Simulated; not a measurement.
# What goes wrong in a band-gap calculation: RbBr (Fm-3m)

Aim: a reference run on RbBr (Fm-3m), then inputs with one mistake each.

Main program and level: unnamed code; DFT, PBE, plane waves, PAW; PAW set soft_1.

The database entry behind the starting cell differs from later determinations by our own check (about 0.5 % short), so it need not match the best structure at ambient conditions.

## 1. Starting point

Symmetry: Fm-3m, No. 225, cubic system. The conventional cell has a = 6.854 Å, b = 6.854 Å, c = 6.854 Å, α = 90.00°, β = 90.00°, γ = 90.00°. Rb has 6 Br at 3.43 Å nearest. Br has 6 Rb at 3.43 Å nearest. Farther neighbours and most contacts between anions are not listed.

The cell and positions come from the Crystallography Open Database and are kept as given unless a step says otherwise.

## 2. The sound run: PBE bands

The cheap functional maps the bands first; the places of the edges decide which points the dearer methods must see.

input.yaml

```yaml
crystal:
  lattice:
    - [0.0, 3.427, 3.427]
    - [3.427, 0.0, 3.427]
    - [3.427, 3.427, 0.0]
  atoms:
    - { symbol: Rb, position: [0.0, 0.0, 0.0] }
    - { symbol: Br, position: [0.5, 0.5, 0.5] }
kpoints:
  mp_grid: { grid: [6, 6, 6] }
  band_path:
    path:
      - [[0.0, 0.0, 0.0], [0.5, 0.0, 0.5], [0.625, 0.25, 0.625]]
      - [[0.375, 0.375, 0.75], [0.0, 0.0, 0.0], [0.5, 0.5, 0.5], [0.5, 0.25, 0.75], [0.5, 0.0, 0.5]]
    npoints: 10
hamiltonian:
  xc: pbe
  pseudopotentials: { kind: paw, paw: { folder: soft_1 } }
scf:
  occupations: { method: fermi_dirac, width: 0.02 }
  n_extra_bands: 4
output:
  eigenvalues: true
```

Launch:

```
dft run input.yaml --threads 24 --pin off --max-ram 82944MiB --backend cuda --events-out ev --progress --plain --runs-dir out --devices 1 --max-vram 78GiB
```

Numbers of over 12 decimals in the logs are rounded to 6 here.

Log:

```text
scf.n_extra_bands = 4 over 8 filled bands (N_el = 16.0): the run solves 12 bands
GPUs: using 1 of 1 available (devices: 1).
Engine: dft, aarch64-unknown-linux-gnu
Pseudopotentials: kind: paw
Pseudopotential: Rb, paw, valence charge 9, recommended cutoff 420 eV (normal), soft_1/Rb.paw
Pseudopotential: Br, paw, valence charge 7, recommended cutoff 420 eV (normal), soft_1/Br.paw
Functional definition: PBE
  parameter kappa = 0.804
  parameter beta = 0.066725
  exchange = pbe_x(kappa = kappa, mu = beta*pi^2/3)
  correlation = pbe_c(beta = beta)
device memory: the entry about to start is reckoned to put 0.8 GiB on a device that reports 182.5 GiB free (of which the cap on the GPU budget leaves the run 78.0 GiB)
GPU FFT provider: cuFFT
GPU libraries: cuBLAS 13.8.1, cuFFT 12.4.0, cuSOLVER 12.3.2
GPU matrix products: emulated (plane waves: as basis.precision tells), large ones in fixed point in workspaces of 1.00 GiB
Crystal: 2 atoms, lattice volume = 80.496 Å³
Basis set: ecut = 420 eV, 1591 PW (Γ)
Bands: 12, of which v1, the nominal top of the filled ones, is band 8 counted from 1 (7 counted from 0)
Symmetry: 48 space group operations
Space group: Fm-3m (ITA 225), of the structure as read, at distance tolerance 4.3e-5 Å
k-points: 16 of 216
Non-local potential: Rb, projectors of the file, l = 0: 3, l = 1: 2, l = 2: 2
Non-local potential: Br, projectors of the file, l = 0: 2, l = 1: 2, l = 2: 2
PAW form: soft (Blöchl's): semilocal exchange-correlation on the pseudo side does not see the compensation charge
PAW one-centre angular grid: Rb, 110 points (default); XC on 64 Gauss nodes
PAW one-centre angular grid: Br, 110 points (default); XC on 64 Gauss nodes
Initial density: superposition of atomic densities (chi_scale 0.1, normalization cell, long waves kept (reshape's long-wave potential 0.00 eV rms))
Initial wavefunctions: pseudopotential atomic-orbital guess
GPU buffer pool allocated for 46656 grid points (all kernels)
GPU transforms: local potential and band sums: pruned to the plane-wave sphere, on 36×36×36
Functional: x = pbe(κ = 0.804, μ = 0.219515), c = pbe(β = 0.066725)
SCF iter   1: F=—  HF=-6054.613811 eV  |F-HF|=—  |Δ(HF+E_count)|=         —  Δρ=2.89e-2  dr2=1.32e0  ethr=3.10e-3  ⟨swp⟩=6.9  Hψ=1306  notcnv=0
preconditioner: auto → none  [insulator: Δε(μ)=3.322 eV  Ē_g=13.279 eV  σ=0.020 eV  W_gap=1.00  n_scr=14 (ndim 8)  ℏωp=15.5 eV  f_vac=0.000  D(μ)=0.00/eV (n_scr^D=0)  ε∞_Penn≈2.4]
SCF iter   2: F=—  HF=-6054.081723 eV  |F-HF|=—  |Δ(HF+E_count)|=   5.32e-1  Δρ=7.45e-3  dr2=7.22e-2  ethr=3.10e-3  ⟨swp⟩=3.0  Hψ=570  notcnv=0
SCF iter   3: F=—  HF=-6054.077538 eV  |F-HF|=—  |Δ(HF+E_count)|=   4.18e-3  Δρ=3.38e-3  dr2=9.97e-3  ethr=4.51e-4  ⟨swp⟩=2.0  Hψ=304  notcnv=0
SCF iter   4: F=—  HF=-6054.083604 eV  |F-HF|=—  |Δ(HF+E_count)|=   6.07e-3  Δρ=9.30e-4  dr2=1.00e-3  ethr=6.23e-5  ⟨swp⟩=2.8  Hψ=321  notcnv=0
SCF iter   5: F=—  HF=-6054.084544 eV  |F-HF|=—  |Δ(HF+E_count)|=   9.40e-4  Δρ=1.11e-4  dr2=1.32e-5  ethr=6.28e-6  ⟨swp⟩=2.3  Hψ=368  notcnv=0
SCF iter   6: F=—  HF=-6054.084604 eV  |F-HF|=—  |Δ(HF+E_count)|=   6.01e-5  Δρ=1.23e-5  dr2=1.88e-7  ethr=8.25e-8  ⟨swp⟩=2.0  Hψ=350  notcnv=0
SCF iter   7: F=-6054.084604 eV  HF=-6054.084604 eV  |F-HF|=6.67e-10  |Δ(HF+E_count)|=   4.47e-8  Δρ=1.42e-6  dr2=2.44e-9  ethr=6.25e-10  ⟨swp⟩=5.4  Hψ=786  notcnv=0
SCF 1 converged in 7 iterations: F = -6054.084604 eV  dr2 = 2.44e-9
[...]
device memory: the entry about to start is reckoned to put 1.1 GiB on a device that reports 182.4 GiB free (of which the cap on the GPU budget leaves the run 78.0 GiB)
NSCF: frozen V_eff on 62 k-points, pencils in batches of 32, up to order 56
SCF converged after 7 iterations
Free energy (F): -6054.084604 eV
Harris-Foulkes:  -6054.084604 eV  (|F-HF|=6.67e-10)
Internal energy: -6054.084604 eV  (E = F + TS)
E sigma→0 (E₀):  -6054.084604 eV
Fermi energy:    3.441814 eV
--- Per-component energies (eV) ---
  E_band       = -106.747932
  E_kinetic    = 313.997497
  E_local      = -782.292838  (includes V_loc(G=0)·N_el)
  E_nonlocal   = 238.889052
  E_hartree    = 203.875016
  E_xc         = -322.287878
  E_vxc        = -239.746492  (∫ρ·V_xc dr)
  E_paw        = -4935.925987  (= ΣΔE_a)
  E_vpaw       = -45.345463  (= ΣTr[D̂ρ^β])
  E_aug_tail   = -0.000018  (compensation charges beyond the density's cutoff)
  E_ewald      = -770.339449
  E_smearing   = -0.000000  (= −TS)
  E_closure    = 0.000000  (closes the sum)
  Σ components = -6054.084604   (vs F -6054.084604, Δ=0.00e0)
--- Band table (eV; the first three rows and the last of 16) ---
  k-point 0: bands = [... 4 lower, -7.2438, 1.2458, 1.2458, 1.2458, 5.6103, 8.5285, 8.5285, 8.5285]
  k-point 1: bands = [... 4 lower, -7.2317, 0.9423, 1.1514, 1.1514, 6.2505, 8.3946, 8.8561, 8.8561]
  k-point 2: bands = [... 4 lower, -7.2078, 0.4610, 0.9747, 0.9747, 7.4980, 8.5512, 9.7688, 9.7688]
  k-point 15: bands = [... 4 lower, -7.2480, 0.8302, 0.8340, 0.9835, 7.5578, 9.1163, 9.2310, 10.1919]
```

Wall time 2 s (1 × NVIDIA GB200 (shared by 2 runs) with 24 threads of Arm Neoverse V2, shared host); peak memory 0.97 GiB.

The column dr2 measures how far the density is from self-consistency, as an energy; F and HF (Harris–Foulkes) agree once it is small.

Numbers from this step:

```
filled bands         : 8
gap                  : 4.364 eV
valence top at       : Γ
conduction bottom at : Γ
least direct gap     : 4.364 eV
```

The gap is direct, at Γ.

## 3. Faulty input 1

input.yaml, the sections that differ from step 2:

```yaml
kpoints:
  mp_grid: { grid: [6, 6, 6] }
  band_path:
    path:
      - [0.0, 0.0, 0.0]
      - [0.5, 0.0, 0.5]
      - [0.625, 0.25, 0.625]
      - [0.375, 0.375, 0.75]
      - [0.5, 0.5, 0.5]
      - [0.5, 0.25, 0.75]
    npoints: 1
scf:
  occupations: { method: fermi_dirac, width: 1.0 }
  n_extra_bands: 12
# crystal, hamiltonian, output: as in step 2
```

Log:

```text
[...]
GPUs: using 1 of 1 available (devices: 1).
[...]
GPU FFT provider: cuFFT
GPU libraries: cuBLAS 13.8.1, cuFFT 12.4.0, cuSOLVER 12.3.2
[...]
Crystal: 2 atoms, lattice volume = 80.496 Å³
Basis set: ecut = 420 eV, 1591 PW (Γ)
Bands: 20, of which v1, the nominal top of the filled ones, is band 8 counted from 1 (7 counted from 0)
[... 1 set-up line left out ...]
[...]
k-points: 16 of 216
[...]
GPU buffer pool allocated for 46656 grid points (all kernels)
[...]
SCF iter   1: F=—  HF=-6055.144914 eV  |F-HF|=—  |Δ(HF+E_count)|=         —  Δρ=3.24e-2  dr2=1.86e0  ethr=3.10e-3  ⟨swp⟩=8.7  Hψ=1856  notcnv=0
[...]
SCF iter   6: F=-6054.405963 eV  HF=-6054.405963 eV  |F-HF|=3.30e-9  |Δ(HF+E_count)|=   3.10e-6  Δρ=4.08e-6  dr2=1.66e-8  ethr=6.25e-10  ⟨swp⟩=4.9  Hψ=1808  notcnv=0
SCF 1 converged in 6 iterations: F = -6054.405963 eV  dr2 = 1.66e-8
[...]
NSCF: frozen V_eff on 6 k-points
SCF converged after 6 iterations
Free energy (F): -6054.405963 eV
[...]
Internal energy: -6052.991674 eV  (E = F + TS)
E sigma→0 (E₀):  -6053.698818 eV
Entropy (-TS):   -1.414289 eV (-707.145 meV/atom)
Fermi energy:    4.309274 eV
[...]
--- Band table (eV; the first three rows and the last of 16) ---
  k-point 0: bands = [... 4 lower, -7.1640, 1.0307, 1.0307, 1.0307, 5.4876, 8.4856, 8.4856, 8.4856, ... 8 higher]
  k-point 1: bands = [... 4 lower, -7.1553, 0.7376, 0.9395, 0.9395, 6.1195, 8.3175, 8.8139, 8.8139, ... 8 higher]
  k-point 2: bands = [... 4 lower, -7.1379, 0.2696, 0.7684, 0.7684, 7.3617, 8.4248, 9.7306, 9.7306, ... 8 higher]
  k-point 15: bands = [... 4 lower, -7.1718, 0.6329, 0.6349, 0.7818, 7.4485, 9.0593, 9.0902, 10.1641, ... 8 higher]
```

Run time: 2.1 s. Hardware: 1 × NVIDIA GB200 (shared by 2 runs) with 24 threads; peak memory 1 GiB.

It printed:

```
Fermi energy     : 4.309 eV
gap              : 4.457 eV
least direct gap : 4.457 eV
```

What is wrong here?

The run ended normally, though the input holds a fault or crude settings.

The fault: smearing of electronvolts. Such a width moves electrons across the gap and changes the density. The gap by band count reads 4.46 eV against 4.36 eV.

## 4. Faulty input 2

Changes to input.yaml since step 3:

```diff
@@ -23,5 +23,8 @@
 scf:
-  occupations: { method: fermi_dirac, width: 1.0 }
-  n_extra_bands: 12
+  occupations: { method: fermi_dirac, width: 0.02 }
+  n_extra_bands: 4
+  max_iter: 60
 output:
   eigenvalues: true
+basis:
+  ecutwfc: 80
```

Log:

```text
Warning: basis.ecutwfc = 80 eV is below the records' recommended 420 eV, and the density's cutoff is lower with it unless basis.ecutrho_ratio is high enough to keep the records' density cutoff: compare with a run at a higher cutoff
Warning: basis.ecutrho_ratio 4 (ecutrho = 320 eV, dense FFT grid 15×15×15): the grid does not resolve the core-correction charge of Br (measure 2.77 e/Å^2.5), Rb (0.62); warned from 0.08. The energy and each atom's force then go with where the atoms sit on the grid: [figures from the program's tests cut] If this deck is also warned that a cutoff or its ratio is below what is recommended, mend that before anything bel [...]
[...]
GPUs: using 1 of 1 available (devices: 1).
[...]
GPU FFT provider: cuFFT
GPU libraries: cuBLAS 13.8.1, cuFFT 12.4.0, cuSOLVER 12.3.2
[...]
Crystal: 2 atoms, lattice volume = 80.496 Å³
Basis set: ecut = 80 eV, 137 PW (Γ)
Bands: 12, of which v1, the nominal top of the filled ones, is band 8 counted from 1 (7 counted from 0)
[... 1 set-up line left out ...]
[...]
k-points: 16 of 216
[...]
GPU buffer pool allocated for 3375 grid points (all kernels)
[...]
SCF iter   1: F=—  HF=-6034.336248 eV  |F-HF|=—  |Δ(HF+E_count)|=         —  Δρ=8.56e-2  dr2=4.66e0  ethr=3.10e-3  ⟨swp⟩=5.3  Hψ=1023  notcnv=0
[...]
SCF iter   7: F=-6033.296676 eV  HF=-6033.296676 eV  |F-HF|=2.50e-9  |Δ(HF+E_count)|=   1.68e-8  Δρ=1.29e-6  dr2=3.23e-9  ethr=5.04e-10  ⟨swp⟩=1.0  Hψ=560  notcnv=0
SCF 1 converged in 7 iterations: F = -6033.296676 eV  dr2 = 3.23e-9
[...]
SCF converged after 7 iterations
Free energy (F): -6033.296676 eV
[...]
Internal energy: -6033.296676 eV  (E = F + TS)
E sigma→0 (E₀):  -6033.296676 eV
Fermi energy:    3.633297 eV
[...]
--- Band table (eV; the first three rows and the last of 16) ---
  k-point 0: bands = [... 4 lower, -7.8427, 1.1194, 1.1194, 1.1194, 5.9367, 8.7170, 8.7170, 8.7170]
  k-point 1: bands = [... 4 lower, -7.5968, 0.9701, 1.1571, 1.1571, 6.5921, 8.5697, 9.0708, 9.0708]
  k-point 2: bands = [... 4 lower, -7.6331, 0.4360, 0.9492, 0.9492, 7.9226, 8.7069, 9.9834, 9.9834]
  k-point 15: bands = [... 4 lower, -7.3934, 0.8541, 1.0449, 1.1555, 7.7079, 9.2026, 9.6831, 10.7925]
```

Wall time 1.4 s (1 × NVIDIA GB200 (shared by 2 runs) with 24 threads); peak memory 0.99 GiB.

It printed:

| Item | Value |
| --- | --- |
| Fermi energy | 3.633 eV |
| gap | 4.659 eV |
| least direct gap | 4.817 eV |

**Question.** What is wrong here?

The run ended normally, though the input holds a fault or crude settings.

The fault: cutoff far too low. The basis can't hold the pseudo-orbitals, so levels and energy are far off. The gap by band count reads 4.66 eV against 4.36 eV.

## 5. Faulty input 3

Changes to input.yaml since step 4:

```diff
@@ -23,3 +23,3 @@
 scf:
-  occupations: { method: fermi_dirac, width: 0.02 }
+  occupations: { method: fermi_dirac, width: 0.05 }
   n_extra_bands: 4
@@ -28,3 +28,2 @@
   eigenvalues: true
-basis:
-  ecutwfc: 80
+total_charge: -1
```

Log:

```text
[...]
GPUs: using 1 of 1 available (devices: 1).
[...]
GPU FFT provider: cuFFT
GPU libraries: cuBLAS 13.8.1, cuFFT 12.4.0, cuSOLVER 12.3.2
[...]
Crystal: 2 atoms, lattice volume = 80.496 Å³
Basis set: ecut = 420 eV, 1591 PW (Γ)
Bands: 13, of which v1, the nominal top of the filled ones, is band 9 counted from 1 (8 counted from 0)
[... 1 set-up line left out ...]
[...]
k-points: 16 of 216
[...]
GPU buffer pool allocated for 46656 grid points (all kernels)
[...]
SCF iter   1: F=—  HF=-6048.664604 eV  |F-HF|=—  |Δ(HF+E_count)|=         —  Δρ=4.63e-2  dr2=3.49e0  ethr=3.10e-3  ⟨swp⟩=7.5  Hψ=1310  notcnv=0
[...]
SCF iter   7: F=-6047.477200 eV  HF=-6047.477200 eV  |F-HF|=2.19e-10  |Δ(HF+E_count)|=   2.63e-8  Δρ=1.02e-6  dr2=7.00e-10  ethr=5.88e-10  ⟨swp⟩=5.1  Hψ=870  notcnv=0
SCF 1 converged in 7 iterations: F = -6047.477200 eV  dr2 = 7.00e-10
[...]
SCF converged after 7 iterations
Free energy (F): -6047.477200 eV
[...]
Internal energy: -6047.468733 eV  (E = F + TS)
E sigma→0 (E₀):  -6047.472966 eV
Entropy (-TS):   -0.008467 eV (-4.233 meV/atom)
Fermi energy:    6.731416 eV
[...]
--- Band table (eV; the first three rows and the last of 16) ---
  k-point 0: bands = [... 5 lower, 0.8334, 0.8334, 0.8334, 4.6152, 7.8229, 7.8229, 7.8229, 8.9252]
  k-point 1: bands = [... 5 lower, 0.4879, 0.7349, 0.7349, 5.2837, 7.5639, 8.1569, 8.1569, 9.3290]
  k-point 2: bands = [... 5 lower, -0.0363, 0.5512, 0.5512, 6.5037, 7.6281, 9.0876, 9.0876, 10.3110]
  k-point 15: bands = [... 5 lower, 0.3631, 0.3957, 0.5386, 6.6220, 8.2424, 8.4390, 9.6504, 10.8135]
```

Elapsed: 1.4 s, on 1 × NVIDIA GB200 (shared by 2 runs) with 24 threads; peak memory 1 GiB; 1.6 s of CPU time.

It printed:

```
Fermi energy : 6.731 eV
```

What is the fault?

The run ended normally, though the input holds a fault or crude settings.

The fault: a charged cell. The added or removed charge fills or empties states, and the cell is no longer the neutral crystal; it is another system.

## 6. Faulty input 4

Changes to input.yaml since step 5:

```diff
@@ -23,7 +23,6 @@
 scf:
-  occupations: { method: fermi_dirac, width: 0.05 }
+  occupations: { method: fixed }
   n_extra_bands: 4
-  max_iter: 60
+  max_iter: 2
 output:
   eigenvalues: true
-total_charge: -1
```

Log:

```text
scf.n_extra_bands = 4 over 8 filled bands (N_el = 16.0): the run solves 12 bands
GPUs: using 1 of 1 available (devices: 1).
[... 9 set-up lines left out ...]
device memory: the entry about to start is reckoned to put 0.8 GiB on a device that reports 173.7 GiB free (of which the cap on the GPU budget leaves the run 78.0 GiB)
GPU FFT provider: cuFFT
GPU libraries: cuBLAS 13.8.1, cuFFT 12.4.0, cuSOLVER 12.3.2
GPU matrix products: emulated (plane waves: as basis.precision tells), large ones in fixed point in workspaces of 1.00 GiB
Crystal: 2 atoms, lattice volume = 80.496 Å³
Basis set: ecut = 420 eV, 1591 PW (Γ)
Bands: 12, of which v1, the nominal top of the filled ones, is band 8 counted from 1 (7 counted from 0)
[... 2 set-up lines left out ...]
k-points: 16 of 216
[... 7 set-up lines left out ...]
GPU buffer pool allocated for 46656 grid points (all kernels)
GPU transforms: local potential and band sums: pruned to the plane-wave sphere, on 36×36×36
[... 1 set-up line left out ...]
SCF iter   1: F=—  HF=-6054.614074 eV  |F-HF|=—  |Δ(HF+E_count)|=         —  Δρ=2.90e-2  dr2=1.32e0  ethr=3.10e-3  ⟨swp⟩=7.7  Hψ=2574  notcnv=0
preconditioner: auto → none  [insulator: Δε(μ)=3.323 eV  Ē_g=13.279 eV  n_scr=14 (ndim 8)  ℏωp=15.5 eV  f_vac=0.000  ε∞_Penn≈2.4]
SCF iter   2: F=—  HF=-6054.081749 eV  |F-HF|=—  |Δ(HF+E_count)|=   5.32e-1  Δρ=7.50e-3  dr2=7.28e-2  ethr=3.10e-3  ⟨swp⟩=7.8  Hψ=1792  notcnv=0
Error: did not converge after 2 iterations: dr2 = 7.28e-2 (threshold 1.00e-7), under the density mixer `msr1`, which `scf.mixing.algorithm: auto` chose by the deck's other keys (type `scf.mixing.algorithm: msr1` to keep it); at k-index 0, counted from 0 in this SCF's own list of k-points, the highest band that the last eigensolve's fill by count filled, 1.004091 eV, and the lowest that it left empty, 5.320557 eV, lay [...]
```

The job ended after 0.74 s (1 × NVIDIA GB200 (shared by 2 runs) with 24 threads; peak memory 0.93 GiB).

**Question.** What is wrong here?

The run stopped without converging, so none of its numbers is a property of the system.

The program's message: “Error: did not converge after 2 iterations: dr2 = 7.28e-2 (threshold 1.00e-7), under the density mixer `msr1`, which `scf.mixing.algorithm: auto` chose by the deck's other keys (type `scf.mixing.algor …”

The fault: too few SCF iterations. The loop ends before the density is self-consistent.

## 7. Results

| Property | Result |
| --- | --- |
| sound run | gap 4.36 eV |
| smearing of electronvolts | converged, gap 4.46 eV |
| cutoff far too low | converged, gap 4.66 eV |
| a charged cell | converged |
| too few SCF iterations | not converged |

What this shows: 2 of the 4 faulty inputs ran to the end and printed a gap: a normal exit is no proof of a sound input, and warnings, forces and pressure in the log are worth a look.

[Paths, hosts, dates, memory and timing lines, banners, echoed tables and standing remarks are left out of the program output.]

[Logs are printed without paths, hosts, clocks, repeated set-up lines and the standing remarks that a program may print on its own settings, such as how far it seeks lower states.]

[Runs of the session that timed out or met a known fault of the program may be left out.]

[Cells called generated may have been cut or substituted from an entry of the Crystallography Open Database or the Materials Project.]

[Hosts, paths, dates, database ids (printed as entryN), source tags and the programs' standing remarks are cut or masked in the printed files.]
